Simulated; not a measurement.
## KNiF3: which magnetic order is lowest

Wanted: the moments of KNiF3 and the energy of each order that was tried.

Method: PBEsol with U = 6 eV on Ni d; plane-wave spin-polarised DFT, collinear, default PAW files, self-consistent single point.

The database entry behind the starting cell differs from later determinations by our own check (about 0.35 % short), so it need not match the best structure at ambient conditions.

## Step 1: The structure

It takes space group Pm-3m (No. 221, cubic). Conventional cell: a = 4.000 Å, b = 4.000 Å, c = 4.000 Å, α = 90.00°, β = 90.00°, γ = 90.00°. K has 12 F at 2.83 Å nearest. Ni has 6 F at 2.00 Å nearest. Nearest to F lie 2 Ni at 2.00 Å and 4 K at 2.83 Å. Farther neighbours and most contacts between anions are not listed.

## Step 2: Order 1, typed as ferro +

The first start has every moment pointing the same way.

The input, input.yaml:

```yaml
crystal:
  lattice:
    - [4.0, 0.0, 0.0]
    - [0.0, 4.0, 0.0]
    - [0.0, 0.0, 4.0]
  atoms:
    - { symbol: K, position: [0.0, 0.0, 0.0] }
    - { symbol: Ni, position: [0.5, 0.5, 0.5], spin: 2.0 }
    - { symbol: F, position: [0.5, 0.5, 0.0] }
    - { symbol: F, position: [0.0, 0.5, 0.5] }
    - { symbol: F, position: [0.5, 0.0, 0.5] }
magnetization:
  spin_polarized: true
kpoints:
  mp_grid: { grid: [8, 8, 8] }
hamiltonian:
  xc: pbesol
  hubbard: { sites: [{ species: Ni, l: d, u_eff: 6.0 }] }
scf:
  occupations: { method: fermi_dirac, width: 0.1 }
checkpoint:
  write: ground.run
  compress: false
  write_wavefunctions: false
  write_every: 100000
```

Run with:

```console
dft run input.yaml --threads 8 --pin off --max-ram 15360MiB --backend cpu --events-out ev --progress --plain --runs-dir out
```

Numbers of over 12 decimals in the logs are rounded to 6 here.

What it wrote:

```text
K: projections on atomic orbitals take those of the free atom [Ne] 3s2 3p6 4s1, of charge +0.00 (hamiltonian.pseudopotentials.projection_atoms); the dataset's partial waves leave at most 2.3e-7 of an orbital's norm unspanned inside its sphere
Ni: projections on atomic orbitals take those of the free atom [Ne] 3s2 3p6 3d8 4s2, of charge +0.00 (hamiltonian.pseudopotentials.projection_atoms); the dataset's partial waves leave at most 1.6e-6 of an orbital's norm unspanned inside its sphere
F: projections on atomic orbitals take those of the free atom [He] 2s2 2p5, of charge +0.00 (hamiltonian.pseudopotentials.projection_atoms); the dataset's partial waves leave at most 1.6e-8 of an orbital's norm unspanned inside its sphere
Engine: dft, aarch64-unknown-linux-gnu
Pseudopotentials: kind: paw
Pseudopotential: K, paw, valence charge 9, recommended cutoff 420 eV (normal), K.paw
Pseudopotential: Ni, paw, valence charge 18, recommended cutoff 420 eV (normal), Ni.paw
Pseudopotential: F, paw, valence charge 7, recommended cutoff 420 eV (normal), F.paw
Functional definition: PBEsol
  exchange = pbesol_x
  correlation = pbesol_c
Crystal: 5 atoms, lattice volume = 64.000 Å³
Basis set: ecut = 420 eV, 1237 PW (Γ)
Bands: 30, of which v1, the nominal top of the filled ones, is band 24 counted from 1 (23 counted from 0)
Symmetry: 48 space group operations
Space group: Pm-3m (ITA 221), of the structure as read, at distance tolerance 4.0e-5 Å
Magnetic group: BNS 221.92 (UNI 1594), of the structure as read, at distance tolerance 4.0e-5 Å
k-points: 35 of 512
Non-local potential: K, projectors of the file, l = 0: 3, l = 1: 2, l = 2: 2
Non-local potential: Ni, projectors of the file, l = 0: 3, l = 1: 2, l = 2: 3, l = 3: 1
Non-local potential: F, projectors of the file, l = 0: 2, l = 1: 2, l = 2: 1
PAW form: soft (Blöchl's): semilocal exchange-correlation on the pseudo side does not see the compensation charge
PAW frozen core: K, regenerated for the run's functional, and the local potential with it (the file was generated under x = pbe(κ = 0.804, μ = 0.219515), c = pbe(β = 0.066725))
PAW frozen core: Ni, regenerated for the run's functional, and the local potential with it (the file was generated under x = pbe(κ = 0.804, μ = 0.219515), c = pbe(β = 0.066725))
PAW frozen core: F, regenerated for the run's functional, and the local potential with it (the file was generated under x = pbe(κ = 0.804, μ = 0.219515), c = pbe(β = 0.066725))
PAW one-centre angular grid: K, 110 points (default); XC on 64 Gauss nodes
PAW one-centre angular grid: Ni, 590 points (default); XC on 64 Gauss nodes
PAW one-centre angular grid: F, 110 points (default); XC on 64 Gauss nodes
Initial density: superposition of atomic densities (chi_scale 0.1, normalization cell, long waves kept (reshape's long-wave potential 0.00 eV rms))
Starting moments: Σ|m| = 2 μB on 1 of 5 sites
Initial wavefunctions: pseudopotential atomic-orbital guess
Functional: x = pbesol(κ = 0.804, μ = 0.123457), c = pbesol(β = 0.046)
SCF iter   1: F=—  HF=-9741.644640 eV  |F-HF|=—  |Δ(HF+E_count)|=         —  Δρ=3.31e-1 (↑1.45e-1 ↓3.31e-1)  dr2=1.06e2  dr2_m=7.34e0  M=0.354 μB ∫|m|=0.364 μB  β_m=0.30  ethr=3.10e-3  ⟨swp⟩=6.3  Hψ=9151  notcnv=0
preconditioner: auto → Kerker (q_TF=auto, 2.601 Å⁻¹)  [metal: Δε(μ)=0.006 eV  Ē_g=15.413 eV  σ=0.100 eV  W_gap=0.02  n_scr=18 (ndim 8)  ℏωp=28.6 eV  f_vac=0.014  D(μ)=6.68/eV (n_scr^D=80)]
spin=Collinear: Kerker preconditioning applied to the charge; magnetization (m = ρ↑ − ρ↓) channel mixes plain (no charge-response kernel on spin).
SCF iter   2: F=—  HF=-9722.413312 eV  |F-HF|=—  |Δ(HF+E_count)|=    1.92e1  Δρ=5.74e-2 (↑3.64e-2 ↓5.74e-2)  dr2=4.05e0  dr2_m=2.91e-1  M=1.231 μB ∫|m|=1.234 μB  β_m=0.30  ethr=3.10e-3  ⟨swp⟩=3.7  Hψ=5825  notcnv=0  defer=70
SCF iter   3: F=—  HF=-9721.858093 eV  |F-HF|=—  |Δ(HF+E_count)|=   5.55e-1  Δρ=4.56e-2 (↑2.63e-2 ↓4.56e-2)  dr2=1.24e0  dr2_m=3.22e-1  M=1.671 μB ∫|m|=1.683 μB  β_m=1.00  ethr=3.10e-3  ⟨swp⟩=2.6  Hψ=4084  notcnv=0  defer=70
SCF iter   4: F=—  HF=-9722.301461 eV  |F-HF|=—  |Δ(HF+E_count)|=   4.43e-1  Δρ=2.56e-2 (↑2.32e-2 ↓2.56e-2)  dr2=2.59e-1  dr2_m=2.78e-1  M=1.995 μB ∫|m|=2.020 μB  β_m=1.00  ethr=2.59e-3  ⟨swp⟩=3.4  Hψ=4636  notcnv=0  defer=71
SCF iter   5: F=—  HF=-9722.958607 eV  |F-HF|=—  |Δ(HF+E_count)|=   6.57e-1  Δρ=1.47e-2 (↑6.00e-3 ↓1.47e-2)  dr2=2.18e-1  dr2_m=1.91e-2  M=2.000 μB ∫|m|=2.034 μB  β_m=1.00  ethr=5.39e-4  ⟨swp⟩=2.4  Hψ=4323  notcnv=0  defer=70
SCF iter   6: F=—  HF=-9723.371192 eV  |F-HF|=—  |Δ(HF+E_count)|=   4.13e-1  Δρ=7.18e-3 (↑5.11e-3 ↓7.18e-3)  dr2=1.15e-1  dr2_m=1.54e-3  M=2.000 μB ∫|m|=2.032 μB  β_m=0.30  ethr=4.55e-4  ⟨swp⟩=2.1  Hψ=2764  notcnv=0  defer=69
Mixer restart at iter 6: flushing history
spin-set hold released at iteration 6 (site moments contracting): the magnetisation degrees of freedom join the quasi-Newton model from the next iteration; the mixer history was flushed
SCF iter   7: F=—  HF=-9723.636729 eV  |F-HF|=—  |Δ(HF+E_count)|=   2.66e-1  Δρ=6.33e-3 (↑3.27e-3 ↓6.33e-3)  dr2=8.17e-2  dr2_m=3.27e-3  M=2.000 μB ∫|m|=2.033 μB  β_m=0.65  ethr=2.39e-4  ⟨swp⟩=1.2  Hψ=2428  notcnv=0  defer=68
SCF iter   8: F=—  HF=-9723.909585 eV  |F-HF|=—  |Δ(HF+E_count)|=   2.73e-1  Δρ=2.48e-3 (↑1.97e-3 ↓2.48e-3)  dr2=2.17e-2  dr2_m=8.43e-4  M=2.000 μB ∫|m|=2.031 μB  β_m=0.70  ethr=1.70e-4  ⟨swp⟩=2.4  Hψ=4484  notcnv=0  defer=70
SCF iter   9: F=—  HF=-9723.904509 eV  |F-HF|=—  |Δ(HF+E_count)|=   5.08e-3  Δρ=1.71e-3 (↑1.71e-3 ↓1.50e-3)  dr2=8.64e-3  dr2_m=2.16e-5  M=2.000 μB ∫|m|=2.030 μB  β_m=0.83  ethr=4.52e-5  ⟨swp⟩=2.1  Hψ=3317  notcnv=0  defer=72
[...]
iter 16 met the thresholds in force, and the SCF goes on: an eigenvalue changes by 0.20 meV, over its tolerance of 0.06 meV (output.eigenvalues, Limitations)
SCF iter  16: F=-9723.900721 eV  HF=-9723.900721 eV  |F-HF|=2.31e-10  |Δ(HF+E_count)|=   3.96e-8  Δρ=1.44e-6 (↑8.68e-7 ↓1.44e-6)  dr2=2.86e-9  dr2_m=9.71e-11  M=2.000 μB ∫|m|=2.029 μB  β_m=1.00  ethr=2.07e-11  ⟨swp⟩=1.0  Hψ=5776  notcnv=0
Mixer restart at iter 16: flushing history
iter 17 met the thresholds in force, and the SCF goes on: an eigenvalue changes by 0.55 meV, over its tolerance of 0.50 meV (output.eigenvalues, Limitations)
SCF iter  17: F=-9723.900721 eV  HF=-9723.900721 eV  |F-HF|=9.28e-9  |Δ(HF+E_count)|=   3.81e-9  Δρ=2.45e-6 (↑2.09e-6 ↓2.45e-6)  dr2=8.17e-9  dr2_m=3.75e-11  M=2.000 μB ∫|m|=2.029 μB  β_m=1.00  ethr=5.96e-12  ⟨swp⟩=1.0  Hψ=6140  notcnv=0  κ⁻¹=1.0e0(r=1)
iter 18 met the thresholds in force, and the SCF goes on: an eigenvalue changes by 0.09 meV, over its tolerance of 0.06 meV (output.eigenvalues, Limitations)
SCF iter  18: F=-9723.900721 eV  HF=-9723.900721 eV  |F-HF|=5.89e-10  |Δ(HF+E_count)|=   2.53e-9  Δρ=6.84e-7 (↑5.46e-7 ↓6.84e-7)  dr2=5.19e-10  dr2_m=5.26e-12  M=2.000 μB ∫|m|=2.029 μB  β_m=1.00  ethr=5.96e-12  ⟨swp⟩=1.0  Hψ=6164  notcnv=0  κ⁻¹=1.5e-2(r=2)
SCF iter  19: F=-9723.900721 eV  HF=-9723.900721 eV  |F-HF|=2.00e-11  |Δ(HF+E_count)|=  1.60e-10  Δρ=1.18e-7 (↑1.18e-7 ↓9.27e-8)  dr2=1.52e-11  dr2_m=1.44e-13  M=2.000 μB ∫|m|=2.029 μB  ethr=1.08e-12  ⟨swp⟩=1.0  Hψ=5386  notcnv=0
SCF 1 converged in 19 iterations: F = -9723.900721 eV  dr2 = 1.52e-11
  greatest PAW one-centre occupation: 1.002 electrons in one spin orbital (limit 2), on the Ni atom at site 1 (counted from 0), in its partial waves of l = 1
Symmetry: 8 space group operations
k-points: 90 of 512
Initial density: read from a saved state, or passed on in memory by an earlier SCF of this step, an earlier step, the calling program or the single point that the run made first
Starting moments: Σ|m| = 2 μB on 1 of 5 sites; this step starts from the density that it was given
Initial wavefunctions: those read from a saved state, or passed on in memory by an earlier step or the calling program
iter 1 solved again at ethr=1.00e-12 eV; its pass at ethr=2.08e-6 eV (dr2=1.53e-11 eV) is discarded
SCF iter   1: F=—  HF=-9723.900721 eV  |F-HF|=—  |Δ(HF+E_count)|=         —  Δρ=1.18e-7 (↑1.18e-7 ↓9.34e-8)  dr2=1.53e-11  dr2_m=1.43e-13  M=2.000 μB ∫|m|=2.029 μB  ethr=1.00e-12  ⟨swp⟩=1.0  Hψ=26470  notcnv=0
preconditioner: auto → Resta (q_TF=auto, 2.601 Å⁻¹)  ε∞=4.0  [insulator: Δε(μ)=3.919 eV  Ē_g=17.091 eV  σ=0.100 eV  W_gap=1.00  n_scr=18 (ndim 8)  ℏωp=29.4 eV  f_vac=0.046  D(μ)=0.00/eV (n_scr^D=0)  ε∞_Penn≈4.0]
spin=Collinear: Resta preconditioning applied to the charge; magnetization (m = ρ↑ − ρ↓) channel mixes plain (no charge-response kernel on spin).
an SCF along what the orbitals of the run's state read of its open shells (or to have them read: on a GPU, or by another smearing), with 40 of the crystal's symmetry operations given up (90 k-points in place of 35), reached no lower state that the run goes on to. This is no proof of a minimum
SCF converged after 19 iterations
an eigenvalue changed by more than its tolerance at an iteration that met the thresholds in force, so the SCF went on 4 times, its first undamped step at iteration 16: the last check found none over its tolerance
Magnetization: 2.0000 μB (25.0000 up, 23.0000 down)
Absolute magnetization: 2.0276 μB (∫|ρ↑−ρ↓|, with the PAW one-centre terms)
Spin contamination: 0.0014 ħ² per cell (⟨S²⟩ above its minimum at these occupations)
Per-site moments (μB) at R_I (Å): [(-0.000507675, 1.166726), (1.757842, 0.825000), (0.051936, 0.825000), (0.051936, 0.825000), (0.051936, 0.825000)]
Free energy (F): -9723.900721 eV
Harris-Foulkes:  -9723.900721 eV  (|F-HF|=2.00e-11)
Internal energy: -9723.900721 eV  (E = F + TS)
E sigma→0 (E₀):  -9723.900721 eV
Fermi energy:    6.978102 eV
--- Per-component energies (eV) ---
  E_band       = -655.349582
  E_kinetic    = 1146.202241
  E_local      = -7143.415746  (includes V_loc(G=0)·N_el)
  E_nonlocal   = 879.114951
  E_hartree    = 2905.274880
  E_xc         = -450.908701
  E_vxc        = -573.391553  (∫ρ·V_xc dr)
  E_hubbard    = 0.558959  (on-site DFT+U / exact-exchange correction)
  E_vhub       = -23.428159  (the Hubbard potential's part of the band-sum identity)
  E_paw        = -2939.277394  (= ΣΔE_a)
  E_vpaw       = -750.988092  (= ΣTr[D̂ρ^β])
  E_aug_tail   = 0.006664  (compensation charges beyond the density's cutoff)
  E_ewald      = -4121.889077
  E_core_change = 0.432502  (= ΣΔE_core)
  E_smearing   = -0.000000  (= −TS)
  E_closure    = 0.000000  (closes the sum)
  Σ components = -9723.900721   (vs F -9723.900721, Δ=0.00e0)
Occupation matrices written to <dir>
```

It took 4.5 s on 8 threads of Arm Neoverse V2, shared host; peak memory 0.89 GiB.

In the SCF lines HF is the Harris–Foulkes energy and dr2 the Hartree energy of the density residual, in eV; the loop may stop once dr2 is under the threshold and the program's other checks hold. Hψ counts applications of the Hamiltonian.

Site moment by atom:

| atom | site moment (μB) |
| --- | --- |
| K1 | 0.00 |
| Ni2 | 1.76 |
| F3 | 0.05 |
| F4 | 0.05 |
| F5 | 0.05 |

The run ends ferromagnetic, with moments up to 1.76 μB.

## Step 3: Start 2: antiferro q=(1/2,1/2,1/2) +−

Wavevectors q are in fractions of the reciprocal vectors of the first cell as typed.

Opposed moments come next; the k mesh has the same density, so that energies compare.

The shells start from the occupation matrices of the lowest run so far, in the hope that the orders share one orbital state.

The cell is doubled to 10 atoms to hold this order.

The input, input.yaml:

```yaml
crystal:
  lattice:
    - [8.0, 0.0, 0.0]
    - [4.0, 4.0, 0.0]
    - [4.0, 0.0, 4.0]
  atoms:
    - { symbol: K, position: [0.0, 0.0, 0.0] }
    - { symbol: K, position: [0.5, 0.0, 0.0] }
    - { symbol: Ni, position: [0.75, 0.5, 0.5], spin: 2.0 }
    - { symbol: Ni, position: [0.25, 0.5, 0.5], spin: -2.0 }
    - { symbol: F, position: [0.0, 0.5, 0.0] }
    - { symbol: F, position: [0.5, 0.5, 0.0] }
    - { symbol: F, position: [0.5, 0.5, 0.5] }
    - { symbol: F, position: [0.0, 0.5, 0.5] }
    - { symbol: F, position: [0.0, 0.0, 0.5] }
    - { symbol: F, position: [0.5, 0.0, 0.5] }
magnetization:
  spin_polarized: true
kpoints:
  mp_grid: { grid: [4, 8, 8] }
hamiltonian:
  xc: pbesol
  hubbard:
    occupation_matrices:
      a1_more:
        matrix:
          - [0.9973, 0.0, 0.0, 0.0, 0.0]
          - [0.0, 0.998, 0.0, 0.0, 0.0]
          - [0.0, 0.0, 0.998, 0.0, 0.0]
          - [0.0, 0.0, 0.0, 0.9973, 0.0]
          - [0.0, 0.0, 0.0, 0.0, 0.998]
      a1_less:
        matrix:
          - [0.0968, 0.0, 0.0, 0.0, 0.0]
          - [0.0, 0.998, 0.0, 0.0, 0.0]
          - [0.0, 0.0, 0.998, 0.0, 0.0]
          - [0.0, 0.0, 0.0, 0.0968, 0.0]
          - [0.0, 0.0, 0.0, 0.0, 0.998]
    sites:
      - { site: 2, l: d, u_eff: 6.0, starting_ns: [{ spin: up, occupation_matrix: a1_more }, { spin: down, occupation_matrix: a1_less }] }
      - { site: 3, l: d, u_eff: 6.0, starting_ns: [{ spin: up, occupation_matrix: a1_less }, { spin: down, occupation_matrix: a1_more }] }
scf:
  occupations: { method: fermi_dirac, width: 0.1 }
  lower_state_search: "off"
checkpoint:
  write: ground.run
  compress: false
  write_wavefunctions: false
  write_every: 100000
output:
  write_density: true
  write_potential: true
  elf: true
  volumetric_format: npy
```

What it wrote:

```text
[...]
Crystal: 10 atoms, lattice volume = 128.000 Å³
Basis set: ecut = 420 eV, 2445 PW (Γ)
Bands: 60, of which v1, the nominal top of the filled ones, is band 48 counted from 1 (47 counted from 0)
Symmetry: 48 space group operations
[...]
k-points: 19 of 256
[...]
Starting moments: Σ|m| = 4 μB on 2 of 10 sites
Starting magnetic order: antiferromagnet; a translation exchanges its spin sublattices: spin-degenerate at every k-point
[...]
SCF iter   1: F=—  HF=-19478.574088 eV  |F-HF|=—  |Δ(HF+E_count)|=         —  Δρ=2.50e-1 (↑2.50e-1 ↓2.50e-1)  dr2=2.02e2  dr2_m=1.37e1  M=0.000 μB ∫|m|=0.327 μB  β_m=0.30  ethr=3.10e-3  ⟨swp⟩=6.9  Hψ=4753  notcnv=0  defer=24
[...]
SCF iter  14: F=-19447.944535 eV  HF=-19447.944535 eV  |F-HF|=3.75e-9  |Δ(HF+E_count)|=   2.93e-8  Δρ=1.23e-6 (↑1.23e-6 ↓1.23e-6)  dr2=5.83e-9  dr2_m=4.13e-10  M=0.000 μB ∫|m|=3.806 μB  ethr=1.04e-10  ⟨swp⟩=11.6  Hψ=4309  notcnv=0
SCF 1 converged in 14 iterations: F = -19447.944535 eV  dr2 = 5.83e-9
[...]
SCF converged after 14 iterations
Magnetization: 0.0000 μB (48.0000 up, 48.0000 down)
Absolute magnetization: 3.8042 μB (∫|ρ↑−ρ↓|, with the PAW one-centre terms)
[...]
Per-site moments (μB) at R_I (Å): [(-2.3568858948642566e-16, 1.166726), (2.253029443976092e-16, 1.166726), (1.721553, 0.825000), (-1.721553, 0.825000), (-6.53048558358086e-18, 0.825000), (3.993288783258979e-18, 0.825000), (7.840897895999693e-18, 0.825000), (1.0559196902259994e-16, 0.825000), (8.866205853630306e-18, 0.825000), (-1.6926321546157953e-17, 0.825000)]
Free energy (F): -19447.944535 eV
[...]
Internal energy: -19447.944535 eV  (E = F + TS)
E sigma→0 (E₀):  -19447.944535 eV
Fermi energy:    6.737956 eV
[...]
--- Specified on-site occupations, and those of the state reported ---
  electrons in the specified blocks: 16.3524 specified, 16.4073 found
  site 2 (l=d) ↓: largest change of an orbital's occupation 0.0132; electrons 3.1876 specified, 3.2154 found; spectral distance 0.0187
  site 3 (l=d) ↑: largest change of an orbital's occupation 0.0132; electrons 3.1876 specified, 3.2154 found; spectral distance 0.0187
[...]
--- Band table (eV; the first three rows and the last of 38) ---
  k-point 0 ↑: bands = [... 44 lower, 3.6894, 3.7910, 3.7910, 3.7910, 9.8737, 9.8737, 10.1051, 13.8631, ... 8 higher]
  k-point 1 ↑: bands = [... 44 lower, 3.7387, 3.7655, 3.7824, 3.7824, 9.7803, 9.8738, 10.4128, 13.9743, ... 8 higher]
  k-point 2 ↑: bands = [... 44 lower, 3.6790, 3.7085, 3.8125, 3.8125, 9.5650, 9.8744, 11.2445, 14.0846, ... 8 higher]
  k-point 18 ↓: bands = [... 44 lower, 3.6861, 3.6861, 3.9984, 3.9984, 9.6755, 9.6755, 12.5603, 12.6619, ... 8 higher]
Occupation matrices written to <dir>
```

Run time: 2.7 s. Hardware: 8 threads; peak memory 0.84 GiB; 15 s of CPU time.

Site moment by atom:

| atom | site moment (μB) |
| --- | --- |
| K1 | 0.00 |
| K2 | 0.00 |
| Ni3 | 1.72 |
| Ni4 | -1.72 |
| F5 | 0.00 |
| F6 | 0.00 |
| F7 | 0.00 |
| F8 | 0.00 |
| F9 | 0.00 |
| F10 | 0.00 |

The run ends antiferromagnetic, with moments up to 1.72 μB, 14.3 meV an atom below the first run in free energy.

## Step 4: Start 3: antiferro q=(0,0,1/2) +−

The density is converged from the given moments; the state reached depends on that start.

To compare like with like, the orbital state of the lowest run so far is carried over.

The cell is doubled to 10 atoms to hold this order.

This run holds the same structure in another cell (a 8.000 → 4.000 Å, b 5.657 → 4.000 Å, c 5.657 → 8.000 Å, α 60.0 → 90.0°, β 45.0 → 90.0°, γ 45.0 → 90.0°).

The input, input.yaml:

```yaml
crystal:
  lattice:
    - [4.0, 0.0, 0.0]
    - [0.0, 4.0, 0.0]
    - [0.0, 0.0, 8.0]
  atoms:
    - { symbol: K, position: [0.0, 0.0, 0.0] }
    - { symbol: K, position: [0.0, 0.0, 0.5] }
    - { symbol: Ni, position: [0.5, 0.5, 0.25], spin: 2.0 }
    - { symbol: Ni, position: [0.5, 0.5, 0.75], spin: -2.0 }
    - { symbol: F, position: [0.5, 0.5, 0.0] }
    - { symbol: F, position: [0.5, 0.5, 0.5] }
    - { symbol: F, position: [0.0, 0.5, 0.25] }
    - { symbol: F, position: [0.0, 0.5, 0.75] }
    - { symbol: F, position: [0.5, 0.0, 0.25] }
    - { symbol: F, position: [0.5, 0.0, 0.75] }
magnetization:
  spin_polarized: true
kpoints:
  mp_grid: { grid: [8, 8, 4] }
hamiltonian:
  xc: pbesol
  hubbard:
    occupation_matrices:
      a1_more:
        matrix:
          - [0.9951, 0.0, 0.0, 0.0, 0.0]
          - [0.0, 0.998, 0.0, 0.0, 0.0]
          - [0.0, 0.0, 0.998, 0.0, 0.0]
          - [0.0, 0.0, 0.0, 0.9951, 0.0]
          - [0.0, 0.0, 0.0, 0.0, 0.998]
      a1_less:
        matrix:
          - [0.11, 0.0, 0.0, 0.0, 0.0]
          - [0.0, 0.998, 0.0, 0.0, 0.0]
          - [0.0, 0.0, 0.998, 0.0, 0.0]
          - [0.0, 0.0, 0.0, 0.11, 0.0]
          - [0.0, 0.0, 0.0, 0.0, 0.998]
    sites:
      - { site: 2, l: d, u_eff: 6.0, starting_ns: [{ spin: up, occupation_matrix: a1_more }, { spin: down, occupation_matrix: a1_less }] }
      - { site: 3, l: d, u_eff: 6.0, starting_ns: [{ spin: up, occupation_matrix: a1_less }, { spin: down, occupation_matrix: a1_more }] }
scf:
  occupations: { method: fermi_dirac, width: 0.1 }
  lower_state_search: "off"
checkpoint:
  write: ground.run
  compress: false
  write_wavefunctions: false
  write_every: 100000
```

What it wrote:

```text
[...]
Crystal: 10 atoms, lattice volume = 128.000 Å³
Basis set: ecut = 420 eV, 2475 PW (Γ)
Bands: 60, of which v1, the nominal top of the filled ones, is band 48 counted from 1 (47 counted from 0)
Symmetry: 16 space group operations
[...]
k-points: 45 of 256
[...]
Starting moments: Σ|m| = 4 μB on 2 of 10 sites
[...]
Free energy (F): -19447.853015 eV
[...]
Internal energy: -19447.853015 eV  (E = F + TS)
E sigma→0 (E₀):  -19447.853015 eV
Fermi energy:    6.968444 eV
[...]
--- Specified on-site occupations, and those of the state reported ---
  electrons in the specified blocks: 16.3964 specified, 16.3793 found
[...]
Occupation matrices written to <dir>
[key lines of the parts left out:]
SCF converged after 16 iterations
Magnetization: 0.0000 μB (48.0000 up, 48.0000 down)
```

Elapsed: 5.9 s, on 8 threads; peak memory 1 GiB.

Site moment by atom:

| atom | site moment (μB) |
| --- | --- |
| K1 | 0.00 |
| K2 | 0.00 |
| Ni3 | 1.74 |
| Ni4 | -1.74 |
| F5 | 0.00 |
| F6 | 0.00 |
| F7 | 0.05 |
| F8 | -0.05 |
| F9 | 0.05 |
| F10 | -0.05 |

The run ends antiferromagnetic, with moments up to 1.74 μB, 5.16 meV an atom below the first run in free energy.

(Part 1 of 2 ends here.)

[Logs and program files are shortened in this print: banners, set-up blocks, solver, clock and traceback lines can be left out without a mark of their own.]

[Logs are printed without paths, hosts, clocks, repeated set-up lines and the standing remarks that a program may print on its own settings, such as how far it seeks lower states.]

[Hosts, paths, dates, database ids (printed as entryN), source tags and the programs' standing remarks are cut or masked in the printed files.]

[Where a cell is said to come from a database of computed structures, the database is the Materials Project.]
